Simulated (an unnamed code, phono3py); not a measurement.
## Heat carried by phonons in TePb (Fm-3m)

Aim: the lattice thermal conductivity of TePb against temperature, and which phonons carry it.

Measurements to reproduce:
- thermal conductivity 2.4 W/m/K near room temperature (given in “Ultralow thermal conductivity from transverse acoustic phonon suppression in distorted crystalline \alpha-MgAgSb”, 2020, arxiv:2001.07070)
- thermal conductivity 2.4 W/m/K near room temperature (given in “Ultralow thermal conductivity from transverse acoustic phonon suppression in distorted crystalline α-MgAgSb”, 2020, pmc:7029039)

Program: the unnamed code. Level of theory: DFT LDA, scalar-relativistic, plane waves, PAW. Results are calculated unless marked as measured.

**Measured values to reproduce.**

For PbTe, rocksalt (melt-grown single-crystal fragment, about 42 um across, 125 K), “Correlated local dipoles in PbTe” (2017, arxiv:1709.02863) gives, by single-crystal x-ray diffraction: lattice constant a (cubic lattice constant a at 125 K) 6.4397 ± 0.0001 Å.

For PbTe, rock salt (bulk crystal, 5 K), “Lattice Properties of PbX (X = S, Se, Te): Experimental Studies and ab initio Calculations Including Spin-Orbit Effects” (2008, arxiv:0808.3152) quotes earlier work: infrared mode (TO at Gamma) 18 cm⁻¹ [soft, strongly anharmonic mode near a ferroelectric instability].

This is a report of a sequence of runs, with most program output left out.

### 1. Starting point

Symmetry: Fm-3m, No. 225, cubic system. Conventional cell: a = 6.462 Å, b = 6.462 Å, c = 6.462 Å, α = 90.00°, β = 90.00°, γ = 90.00°. Te has 6 Pb at 3.23 Å nearest. Nearest to Pb lie 6 Te at 3.23 Å. Farther neighbours and most contacts between anions are not listed.

Coordinates:

```cif
data_structure
_symmetry_space_group_name_H-M 'P 1'
_symmetry_Int_Tables_number 1
_cell_length_a 4.5693
_cell_length_b 4.5693
_cell_length_c 4.5693
_cell_angle_alpha 60.000
_cell_angle_beta 60.000
_cell_angle_gamma 60.000
_cell_volume 67.46
loop_
_atom_site_label
_atom_site_type_symbol
_atom_site_fract_x
_atom_site_fract_y
_atom_site_fract_z
_atom_site_occupancy
Te1 Te 0.50000 0.50000 0.50000 1
Pb2 Pb 0.00000 0.00000 0.00000 1
```

### 2. Probe on a coarse mesh

Before spending time, one coarse run tells the gap and the pressure of the starting cell.

Input file input.yaml:

```yaml
crystal:
  lattice:
    - [0.0, 3.231, 3.231]
    - [3.231, 0.0, 3.231]
    - [3.231, 3.231, 0.0]
  atoms:
    - { symbol: Te, position: [0.5, 0.5, 0.5] }
    - { symbol: Pb, position: [0.0, 0.0, 0.0] }
kpoints:
  mp_grid: { grid: [6, 6, 6] }
hamiltonian:
  xc: lda
scf:
  occupations: { method: gaussian, width: 0.1 }
output:
  forces: true
  stress: true
  eigenvalues: true
```

Started as:

```bash
$ dft run input.yaml --threads 4 --pin off --max-ram 16384MiB --backend cpu --events-out ev --progress --plain --runs-dir out
```

Elapsed: 0.56 s, on 4 threads of Arm Neoverse V1, shared host; peak memory 0.33 GiB; 1.6 s of CPU time.

Numbers from this step:

```
pressure          : -1.704 GPa
volume per atom   : 33.73 Å³
gap on the k-mesh : 0.6505 eV
```

The start is under -1.7 GPa at this level and looks like an insulator or semiconductor on this mesh.

### 3. Relaxation

The vibrations must be taken about the equilibrium of this functional, not about the starting cell, so the structure is relaxed.

input.yaml, the sections that differ from step 2:

```yaml
kpoints:
  mp_grid: { grid: [8, 8, 8] }
scf:
  occupations: { method: gaussian, width: 0.02 }
output:
  forces: true
  stress: true
  eigenvalues: true
  write_density: true
  write_potential: true
  elf: true
  volumetric_format: npy
relax:
  adjacent_minimum: "off"
  f_tol: 0.005
  max_steps: 80
  cell: { stress_tol: 0.05 }
# crystal, hamiltonian: as in step 2
```

Run time: 3 s. Hardware: 4 threads; peak memory 0.38 GiB; 11 s of CPU time.

Step by step:

| step | energy less that of the first step (eV) | largest force component (eV/Å) | pressure (GPa) | volume (Å³) |
| --- | --- | --- | --- | --- |
| 1 | 0.0000 | 0.0000 | -1.71 | 67.46 |
| 2 | -0.0127 | 0.0000 | 0.68 | 64.07 |
| 3 | -0.0143 | 0.0000 | -0.05 | 65.00 |
| 4* | -0.0139 | 0.0000 | -0.05 | 65.00 |

Relaxation steps marked * repeat the geometry before them on a plane-wave basis chosen anew for their cell, so energy and pressure can jump there.

The run keeps the 48 symmetry operations that it works with, so distortions that break them were not tested.

| conventional cell, symmetrised | before | after | change |
| --- | --- | --- | --- |
| a (Å) | 6.462 | 6.382 | -1.2 % |
| b (Å) | 6.462 | 6.382 | -1.2 % |
| c (Å) | 6.462 | 6.382 | -1.2 % |
| volume (Å³/atom) | 33.73 | 32.50 | -3.6 % |

Final coordinates:

```xyz
2
Lattice="0.0000 3.1912 3.1912 3.1912 0.0000 3.1912 3.1912 3.1912 0.0000" Properties=species:S:1:pos:R:3 pbc="T T T"
Te    3.1912    3.1912    3.1912
Pb    0.0000    0.0000    0.0000
```

This step gave:

- pressure: -0.04827 GPa
- gap on the k-mesh: 0.5721 eV
- volume per atom: 32.50 Å³

Electrostatic potential energy in the ac plane of the conventional cell at fractional y = 0.000, with atoms of Te and Pb within 0.2 Å of it. With pseudopotentials it is smooth inside the atoms' cores, unlike the true potential.

Ten even steps from '_' (-32 eV) to '@' (34 eV), each cell a mean:
```
..__..++**++==++@@@@##--++**++--__..
____--++****++--++**====++****==..__
::==++********++==--==++********==--
++**************++++**************++
************************************
++++**********++++==++**********++++
----==******++--..__::==******++==--
%%++--++****==________::++****====##
@@%%--++**++::__..::____==**++--**@@
@@##--++**++--__....__..++**++==++@@
**====++****==..______--++****++--++
--==++********==--::==++********++==
++**************++++**************++
************************************
==++**********++++++++**********++++
__::==******++==------==******++--..
____::++****====##%%++--++****==____
::____==**++--**@@@@%%--++**++::__..
```
Columns run along a (6.4 Å; values clipped at the 3rd and 97th percentile), rows up along c (6.4 Å), edges of the conventional cell, whose origin can differ from the input's. Atoms in or near the plane, at fractional coordinates: Te at (0.50, 0.00), Te at (0.00, 0.50), Pb at (0.00, 0.00), Pb at (0.50, 0.50).

ELF in the ac plane of the conventional cell at fractional y = 0.000, with atoms of Te and Pb within 0.2 Å of it. It is the smooth field of the valence electrons, not physical close to the nuclei.

Ten even steps from '_' (0.01) to '@' (0.62), each cell a mean:
```
__::**++++@@%%++..__::##@@##==**==..
==++**====%%@@##++==**%%@@**--++**==
**++==--::**@@@@%%%%@@@@%%==::==++**
====--....--**%%@@@@%%##==....::--==
##**++::....::==++++==--::....==**##
@@@@@@**::..--==++++==--::::==%%@@@@
##%%@@@@++--==********++----##@@%%##
::==%%@@**==++++::..==**====%%@@**::
__::##@@##==**==____..**++++@@%%==__
__::##@@##==**==..__::**++++@@%%++..
==**%%@@**--++**====++**====%%@@##++
%%@@@@%%==::==++****++==--::**@@@@%%
@@%%##==....::--======--....--**%%@@
++==--::....==**####**++::....::==++
++==--::::==%%@@@@@@@@@@**::..--==++
****++----##@@%%####%%@@@@++--==****
..==**====%%@@**::::==%%@@**==++++::
__..**++++@@%%==____::##@@##==**==__
```
Columns run along a (6.4 Å), rows up along c (6.4 Å), edges of the conventional cell, whose origin can differ from the input's. Atoms in or near the plane, at fractional coordinates: Te at (0.50, 0.00), Te at (0.00, 0.50), Pb at (0.00, 0.00), Pb at (0.50, 0.50).

Valence density in the ac plane of the conventional cell at fractional y = 0.000, with atoms of Te and Pb within 0.2 Å of it. It is the smooth field of the valence electrons, not physical close to the nuclei.

Ten steps, logarithmic in the rise over the least value, from '0' (0 e/Å³) to '9' (15 e/Å³), each cell a mean:
```
874211369974211368
653111246653111246
331000123332100123
110000011211000011
110000011110000011
221000012221000112
532100134542101234
863211357764211357
985211368875212369
974211368874211369
653111246653111246
332100123331000123
211000011110000011
110000011110000011
221000112221000012
542101234532100134
764211357863211357
875212369985211368
```
Columns run along a (6.4 Å), rows up along c (6.4 Å), edges of the conventional cell, whose origin can differ from the input's. Atoms in or near the plane, at fractional coordinates: Te at (0.50, 0.00), Te at (0.00, 0.50), Pb at (0.00, 0.00), Pb at (0.50, 0.50).

The relaxation ends with a pressure of -0.05 GPa.

### 4. A second relaxation

The relaxation is run once more from where the first one ended, as the script does after a large change of volume or of the gap, with mesh and occupations reviewed.

input.yaml, the sections that differ from step 3:

```yaml
crystal:
  lattice:
    - [0.0, 3.1912201648, 3.1912201648]
    - [3.1912201648, 0.0, 3.1912201648]
    - [3.1912201648, 3.1912201648, 0.0]
  atoms:
    - { symbol: Te, position: [0.5, 0.5, 0.5] }
    - { symbol: Pb, position: [0.0, 0.0, 0.0] }
kpoints:
  mp_grid: { grid: [10, 10, 10] }
output:
  forces: true
  stress: true
  eigenvalues: true
# hamiltonian, scf, relax: as in step 3
```

Run time: 3.2 s. Hardware: 4 threads; peak memory 0.4 GiB; 11 s of CPU time.

Little changed from the start: no atom moved by 0.005 Å and no cell edge by 0.1 %.

This step gave:

| Property | Result |
| --- | --- |
| pressure | 0.02585 GPa |
| gap on the k-mesh | 0.5684 eV |
| volume per atom | 32.44 Å³ |

### 5. Relaxing to small residual forces and stress

The thresholds are tightened for a last relaxation ahead of the phonons, and where mesh or smearing change with them the cell follows.

input.yaml, the sections that differ from step 4:

```yaml
crystal:
  lattice:
    - [0.0, 3.1893632673, 3.1893632673]
    - [3.1893632673, 0.0, 3.1893632673]
    - [3.1893632673, 3.1893632673, 0.0]
  atoms:
    - { symbol: Te, position: [0.5, 0.5, 0.5] }
    - { symbol: Pb, position: [0.0, 0.0, 0.0] }
scf:
  occupations: { method: fixed }
relax:
  adjacent_minimum: "off"
  f_tol: 0.001
  max_steps: 60
  cell: { stress_tol: 0.01 }
# kpoints, hamiltonian, output: as in step 4
```

It took 3.7 s on 4 threads; peak memory 0.4 GiB; 13 s of CPU time.

Little changed from the start: no atom moved by 0.005 Å and no cell edge by 0.1 %.

This step gave:

| Item | Value |
| --- | --- |
| pressure | 7.55e-5 GPa |
| gap on the k-mesh | 0.5696 eV |
| volume per atom | 32.46 Å³ |

The residual pressure is 7.5e-5 GPa, small enough for phonons.

### 6. Third-order constants on small settings, q-mesh of the transport sums 11×11×11, supercell 2×2×2

A small supercell and a short cutoff cost little, and show how far such settings carry.

Input file input.yaml:

```yaml
crystal:
  lattice:
    - [0.0, 3.1899254679, 3.1899254679]
    - [3.1899254679, 0.0, 3.1899254679]
    - [3.1899254679, 3.1899254679, 0.0]
  atoms:
    - { symbol: Te, position: [0.5, 0.5, 0.5] }
    - { symbol: Pb, position: [0.0, 0.0, 0.0] }
kpoints:
  mp_grid: { grid: [8, 8, 8] }
hamiltonian:
  xc: lda
scf:
  occupations: { method: fixed }
output:
  eigenvalues: true
phonons:
  method: fd
  dielectric: true
  supercell: [2, 2, 2]
  temperatures: { t_max: 1000, t_step: 50 }
  qpath:
    path:
      - [[0.0, 0.0, 0.0], [0.5, 0.0, 0.5], [0.625, 0.25, 0.625]]
      - [[0.375, 0.375, 0.75], [0.0, 0.0, 0.0], [0.5, 0.5, 0.5], [0.5, 0.25, 0.75], [0.5, 0.0, 0.5]]
    npoints: 10
  third_order: { supercell: [2, 2, 2], pair_cutoff: 3.34 }
  lattice_thermal_conductivity:
    qmesh: [11, 11, 11]
    temperatures: [100.0, 150.0, 200.0, 300.0, 400.0, 500.0, 600.0, 800.0]
    isotope_mass_variance:
      - { species: Pb, variance: 1.944e-05 }
      - { species: Te, variance: 0.0002839 }
```

Elapsed: 21 min, on 4 threads; peak memory 3.2 GiB; 81 min of CPU time.

This step gave:

```
Γ frequencies                              : 0, 0, 0, 42.65, 42.65, 42.65 cm⁻¹ (negative: imaginary)
lowest frequency on the path               : 0 cm⁻¹
zero-point energy                          : 0.02665 eV/cell
point group                                : m-3m
highest frequency                          : 113.3 cm⁻¹
Debye temperature from the second moment   : 139 K
κ at 300 K (relaxation time)               : 2.88 W/m/K
κ at 300 K (full solution)                 : 3.132 W/m/K
dipole term                                : run
mean free path at half of κ                : 15.5 nm
share of κ above the three lowest branches : 0.188
third-order blocks                         : 38
periodic aliases dropped                   : 0
largest relative sum-rule correction       : 0.07461
displaced cells, third order               : 22
```

W/m/K. Kappa, by row:

| T (K) | RTA xx | RTA yy | RTA zz | full xx | full yy | full zz | coherence part xx | coherence part yy | coherence part zz | ending | iterations | least Ritz value |
| --- | --- | --- | --- | --- | --- | --- | --- | --- | --- | --- | --- | --- |
| 100 | 8.131 | 8.131 | 8.131 | 8.787 | 8.787 | 8.787 | 0.01467 | 0.01467 | 0.01467 | converged | 7 | 0.695 |
| 150 | 5.587 | 5.587 | 5.587 | 6.057 | 6.057 | 6.057 | 0.01778 | 0.01778 | 0.01778 | converged | 7 | 0.691 |
| 200 | 4.252 | 4.252 | 4.252 | 4.617 | 4.617 | 4.617 | 0.02013 | 0.02013 | 0.02013 | converged | 8 | 0.688 |
| 300 | 2.88 | 2.88 | 2.88 | 3.132 | 3.132 | 3.132 | 0.02417 | 0.02417 | 0.02417 | converged | 8 | 0.686 |
| 400 | 2.182 | 2.182 | 2.182 | 2.374 | 2.374 | 2.374 | 0.02784 | 0.02784 | 0.02784 | converged | 8 | 0.685 |
| 500 | 1.76 | 1.76 | 1.76 | 1.915 | 1.915 | 1.915 | 0.03128 | 0.03128 | 0.03128 | converged | 8 | 0.684 |
| 600 | 1.478 | 1.478 | 1.478 | 1.608 | 1.608 | 1.608 | 0.03452 | 0.03452 | 0.03452 | converged | 8 | 0.683 |
| 800 | 1.126 | 1.126 | 1.126 | 1.224 | 1.224 | 1.224 | 0.04037 | 0.04037 | 0.04037 | converged | 8 | 0.683 |

This rung gives 2.88 W/(m K) at 300 K by relaxation time, but with 16 atoms, 1 neighbour distance inside the cutoff and a 11×11×11 mesh it is a test, not the conductivity of the crystal.

### 7. Third-order constants on small settings, q-mesh of the transport sums 17×17×17, q-mesh 4×4×4

input.yaml: that of step 6 with these lines changed.

```diff
@@ -19,3 +19,3 @@
   dielectric: true
-  supercell: [2, 2, 2]
+  qmesh: [4, 4, 4]
   temperatures: { t_max: 1000, t_step: 50 }
@@ -28,3 +28,3 @@
   lattice_thermal_conductivity:
-    qmesh: [11, 11, 11]
+    qmesh: [17, 17, 17]
     temperatures: [100.0, 150.0, 200.0, 300.0, 400.0, 500.0, 600.0, 800.0]
```

Run time: 25 min. Hardware: 4 threads; peak memory 3.2 GiB.

This step gave:

| Item | Value |
| --- | --- |
| zero-point energy | 0.02663 eV/cell |
| highest frequency | 121 cm⁻¹ |
| Debye temperature from the second moment | 142 K |
| κ at 300 K (relaxation time) | 4.381 W/m/K |
| κ at 300 K (full solution) | 5.42 W/m/K |
| mean free path at half of κ | 12.3 nm |
| share of κ above the three lowest branches | 0.189 |

W/m/K. Kappa, by row:

| T (K) | RTA xx | RTA yy | RTA zz | full xx | full yy | full zz | coherence part xx | coherence part yy | coherence part zz | ending | iterations | least Ritz value |
| --- | --- | --- | --- | --- | --- | --- | --- | --- | --- | --- | --- | --- |
| 100 | 13 | 13 | 13 | 15.75 | 15.75 | 15.75 | 0.02532 | 0.02532 | 0.02532 | converged | 8 | 0.582 |
| 150 | 8.663 | 8.663 | 8.663 | 10.61 | 10.61 | 10.61 | 0.033 | 0.033 | 0.033 | converged | 8 | 0.572 |
| 200 | 6.52 | 6.52 | 6.52 | 8.029 | 8.029 | 8.029 | 0.03928 | 0.03928 | 0.03928 | converged | 8 | 0.567 |
| 300 | 4.381 | 4.381 | 4.381 | 5.42 | 5.42 | 5.42 | 0.04963 | 0.04963 | 0.04963 | converged | 8 | 0.562 |
| 400 | 3.313 | 3.313 | 3.313 | 4.104 | 4.104 | 4.104 | 0.05819 | 0.05819 | 0.05819 | converged | 8 | 0.56 |
| 500 | 2.672 | 2.672 | 2.672 | 3.312 | 3.312 | 3.312 | 0.06553 | 0.06553 | 0.06553 | converged | 8 | 0.558 |
| 600 | 2.246 | 2.246 | 2.246 | 2.782 | 2.782 | 2.782 | 0.07193 | 0.07193 | 0.07193 | converged | 8 | 0.557 |
| 800 | 1.715 | 1.715 | 1.715 | 2.12 | 2.12 | 2.12 | 0.08255 | 0.08255 | 0.08255 | converged | 8 | 0.556 |

This rung gives 4.38 W/(m K) at 300 K by relaxation time, but with 16 atoms, 1 neighbour distance inside the cutoff and a 17×17×17 mesh it is a test, not the conductivity of the crystal.

Between step 6 and this run (q-mesh of the transport sums 17×17×17 and q-mesh 4×4×4) the value for the κ at 300 K (relaxation time) moves from 2.88 W/m/K to 4.38 W/m/K (+52 %).

### 8. Levels and costs side by side

Ladder, by row:

| cells or q mesh | k mesh | pair cutoff | atoms in the supercell | q-mesh of the transport sums | κ at 300 K (relaxation time) (W/m/K) | κ at 300 K (full solution) (W/m/K) | core-minutes |
| --- | --- | --- | --- | --- | --- | --- | --- |
| 2x2x2 | 8x8x8 | 3.34 | 16 | 11×11×11 | 2.88 | 3.132 | 80.8 |
| 4x4x4 | 8x8x8 | 3.34 | 16 | 17×17×17 | 4.381 | 5.42 | 98.2 |

### 9. Outcome

| Quantity | Value |
| --- | --- |
| conductivity | not obtained on sound settings |

No conductivity was obtained: no run with a large enough supercell and cutoff finished.

Computed beside measured:

| quantity | measured | LDA |
| --- | --- | --- |
| lattice constant a (Å) | 6.4397 | 6.380 (-0.9 %) |
| infrared mode, TO at Gamma (cm⁻¹) | 18 | 43 (+136.7 %) |

Measured values from arxiv:1709.02863 (2017) and arxiv:0808.3152 (2008).

How well it matches: The lattice constant a is off by -0.9 %: fair agreement. The infrared mode is off by +136.7 %: a clear miss. The grades are ours: good and fair within 0.7 and 1.5 % for the lattice constant a and 3 and 7 % for the infrared mode. Zero-point motion and thermal expansion (measured at up to 125 K) are not in the computed lattice constants and infrared mode.

[Logs are printed without paths, hosts, clocks, repeated set-up lines and the standing remarks that a program may print on its own settings, such as how far it seeks lower states.]

[Hosts, paths, dates, database ids (printed as entryN), source tags and the programs' standing remarks are cut or masked in the printed files.]

[A step with changed settings may run another functional than the one named; its input shows which.]
